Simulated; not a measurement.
# Moving the knobs of a GW run on As2O3 (layers cut from the bulk crystal)

Aim: change settings of a G0W0 run on As2O3 (layers cut from the bulk crystal) and see what moves.

Program: an electronic-structure code. Level of theory: G0W0 on PBE, plane waves, PAW; PAW set soft_1. Results are calculated unless marked as measured.

This is a report of a sequence of runs, with most program output left out.

In doubt: GW ran without a cut-off Coulomb interaction for the vacuum (step 4), so the values of those runs are not to be relied on.

### Step 1. Starting point

The cell holds 10 atoms: 4 As and 6 O. Its edges and angles: a = 8.198 Å, b = 4.633 Å, c = 27.500 Å, α = 90.0°, β = 90.0°, γ = 90.0°. It derives from As2O3. Vacuum lies along c.

The structure was relaxed with PBE-D3(BJ). The runs that relaxed it are not among those shown. The Coulomb interaction is cut off across the vacuum.

### Step 2. The base run: 2×2×1 mesh, 332 empty bands, screening to 27 eV, PAW set soft_1 files

Now the one-shot GW correction: screening in the RPA, then the self-energy of the levels asked for. This step takes PAW set soft_1 files.

input.yaml reads:

```yaml
crystal:
  lattice:
    - [8.1980617427, 0.0, 0.0]
    - [0.0, 4.6331604154, 0.0]
    - [0.0, 0.0, 27.5]
  atoms:
    - { symbol: As, position: [0.9488585747, 0.2116722287, 0.4605879361] }
    - { symbol: O, position: [0.1648331314, 0.1516713201, 0.4609818507] }
    - { symbol: O, position: [0.8767442571, 0.8543001916, 0.4772318973] }
    - { symbol: As, position: [0.5269212276, 0.6654446522, 0.4830646808] }
    - { symbol: O, position: [0.4713714786, 0.0441316074, 0.4865871323] }
    - { symbol: O, position: [0.3421023774, 0.5441316074, 0.5134128677] }
    - { symbol: As, position: [0.2865526284, 0.1654446522, 0.5169353192] }
    - { symbol: O, position: [0.9367295989, 0.3543001916, 0.5227681027] }
    - { symbol: O, position: [0.6486407246, 0.6516713201, 0.5390181493] }
    - { symbol: As, position: [0.8646152813, 0.7116722287, 0.5394120639] }
  periodic: [true, true, false]
kpoints:
  mp_grid: { grid: [2, 2, 1] }
hamiltonian:
  xc: pbe
  pseudopotentials: { kind: paw, paw: { folder: soft_1 } }
scf:
  occupations: { method: fixed }
gw:
  n_empty_bands: 332
  ecut_chi: 27.0
  qp_bands: [v3, c3]
  qp_kpoints: band_edges
  screening: { model: contour_deformation }
```

Launch:

```
dft run input.yaml --threads 4 --pin off --max-ram 17510MiB --backend cpu --events-out ev --progress --plain --runs-dir out
```

The job ended after 83 s (4 threads of Arm Neoverse V1, shared host; peak memory 4.5 GiB; 5.4 min of CPU time).

Numbers from this step:

* bands summed: 380
* plane waves in the screening matrix: 307
* q-points in the mesh: 4
* G0W0 gap on the mesh: 6.804 eV
* k of the valence top: 0, 0, 0
* k of the conduction bottom: -0.5, 0, 0
* starting gap on the mesh: 3.977 eV
* Z at the valence top: 0.8003
* Z at the conduction bottom: 0.8303
* least direct G0W0 gap on the computed points: 6.853 eV

The gap on the mesh goes from 3.98 eV to 6.80 eV, a correction of +2.83 eV, though a band edge has moved to another state.

### Step 3. Variant: taller cell

The cell differs from the one that the last finished run ended in (c 27.500 → 39.500 Å).

input.yaml reads:

```yaml
crystal:
  lattice:
    - [8.1980617427, 0.0, 0.0]
    - [0.0, 4.6331604154, 0.0]
    - [0.0, 0.0, 39.5]
  atoms:
    - { symbol: As, position: [0.9488585747, 0.2116722287, 0.4725612213] }
    - { symbol: O, position: [0.1648331314, 0.1516713201, 0.4728354657] }
    - { symbol: O, position: [0.8767442571, 0.8543001916, 0.4841487893] }
    - { symbol: As, position: [0.5269212276, 0.6654446522, 0.4882095879] }
    - { symbol: O, position: [0.4713714786, 0.0441316074, 0.4906619276] }
    - { symbol: O, position: [0.3421023774, 0.5441316074, 0.5093380724] }
    - { symbol: As, position: [0.2865526284, 0.1654446522, 0.5117904121] }
    - { symbol: O, position: [0.9367295989, 0.3543001916, 0.5158512107] }
    - { symbol: O, position: [0.6486407246, 0.6516713201, 0.5271645343] }
    - { symbol: As, position: [0.8646152813, 0.7116722287, 0.5274387787] }
  periodic: [true, true, false]
kpoints:
  mp_grid: { grid: [2, 2, 1] }
hamiltonian:
  xc: pbe
  pseudopotentials: { kind: paw, paw: { folder: soft_1 } }
scf:
  occupations: { method: fixed }
gw:
  n_empty_bands: 477
  ecut_chi: 27.0
  qp_bands: [v3, c3]
  qp_kpoints: band_edges
  screening: { model: contour_deformation }
```

Run time: 3.3 min. Hardware: 4 threads; peak memory 8.7 GiB.

The G0W0 gap on the mesh is 6.803 eV.

Against the base:

| setting | base | variant |
| --- | --- | --- |
| empty bands | 332 | 477 |
| cell height (Å) | 27.5 | 39.5 |

| quantity | variant | base |
| --- | --- | --- |
| starting gap on the mesh | 3.977 | 3.977 |
| G0W0 gap on the mesh | 6.803 | 6.804 |
| least direct G0W0 gap on the computed points | 6.851 | 6.853 |
| Z at the valence top | 0.800 | 0.800 |
| Z at the conduction bottom | 0.830 | 0.830 |

### Step 4. Variant: repeated sheets, Coulomb interaction not cut

The cell differs from the one that the last finished run ended in (c 39.500 → 14.200 Å).

input.yaml reads:

```yaml
crystal:
  lattice:
    - [8.1980617427, 0.0, 0.0]
    - [0.0, 4.6331604154, 0.0]
    - [0.0, 0.0, 14.2]
  atoms:
    - { symbol: As, position: [0.9488585747, 0.2116722287, 0.4236738198] }
    - { symbol: O, position: [0.1648331314, 0.1516713201, 0.4244366826] }
    - { symbol: O, position: [0.8767442571, 0.8543001916, 0.4559068434] }
    - { symbol: As, position: [0.5269212276, 0.6654446522, 0.4672027268] }
    - { symbol: O, position: [0.4713714786, 0.0441316074, 0.474024376] }
    - { symbol: O, position: [0.3421023774, 0.5441316074, 0.525975624] }
    - { symbol: As, position: [0.2865526284, 0.1654446522, 0.5327972732] }
    - { symbol: O, position: [0.9367295989, 0.3543001916, 0.5440931566] }
    - { symbol: O, position: [0.6486407246, 0.6516713201, 0.5755633174] }
    - { symbol: As, position: [0.8646152813, 0.7116722287, 0.5763261802] }
  periodic: [true, true, true]
kpoints:
  mp_grid: { grid: [2, 2, 1] }
hamiltonian:
  xc: pbe
  pseudopotentials: { kind: paw, paw: { folder: soft_1 } }
scf:
  occupations: { method: fixed }
gw:
  n_empty_bands: 171
  ecut_chi: 27.0
  qp_bands: [v3, c3]
  qp_kpoints: band_edges
  screening: { model: contour_deformation }
```

Run time: 23 s. Hardware: 4 threads; peak memory 1.6 GiB.

Against the base:

| setting | base | variant |
| --- | --- | --- |
| empty bands | 332 | 171 |
| cell height (Å) | 27.5 | 14.2 |
| Coulomb cut-off | across the vacuum | none |

| quantity | variant | base |
| --- | --- | --- |
| starting gap on the mesh | 3.977 | 3.977 |
| G0W0 gap on the mesh | 6.708 | 6.804 |
| least direct G0W0 gap on the computed points | 6.750 | 6.853 |
| Z at the valence top | 0.796 | 0.800 |
| Z at the conduction bottom | 0.826 | 0.830 |

### Step 5. Summary of results

```
base                                         : 6.80 eV, 83 s
taller cell                                  : 6.80 eV, 3.3 min
repeated sheets, Coulomb interaction not cut : 6.71 eV, 23 s
```

Taller cell: the gap moves by −0.002 eV and the time by a factor of 2.4. The variant differs from the base in empty bands and cell height together, so the change can't be laid to one of them. Repeated sheets, Coulomb interaction not cut: the gap moves by −0.10 eV and the time by a factor of 0.28; such settings are too crude to quote. The variant differs from the base in empty bands, cell height and Coulomb cut-off together, so the change can't be laid to one of them. All runs here use a coarse mesh and modest cutoffs; they test settings and are not final values. Mesh or cutoff lie under what a gap needs, so these runs test behaviour and cost; their gaps are not to be quoted. The mesh in the plane is coarse for a sheet; gap and any exciton binding can still move on denser ones. The many-body steps are scalar-relativistic: spin-orbit coupling is not in them.

[Paths, hosts, dates, memory and timing lines, banners, echoed tables and standing remarks are left out of the program output.]

[Logs are printed without paths, hosts, clocks, repeated set-up lines and the standing remarks that a program may print on its own settings, such as how far it seeks lower states.]

[Runs of the session that timed out or met a known fault of the program may be left out.]

[Cells called generated may have been cut or substituted from an entry of the Crystallography Open Database or the Materials Project.]

[Hosts, paths, dates, database ids (printed as entryN), source tags and the programs' standing remarks are cut or masked in the printed files.]
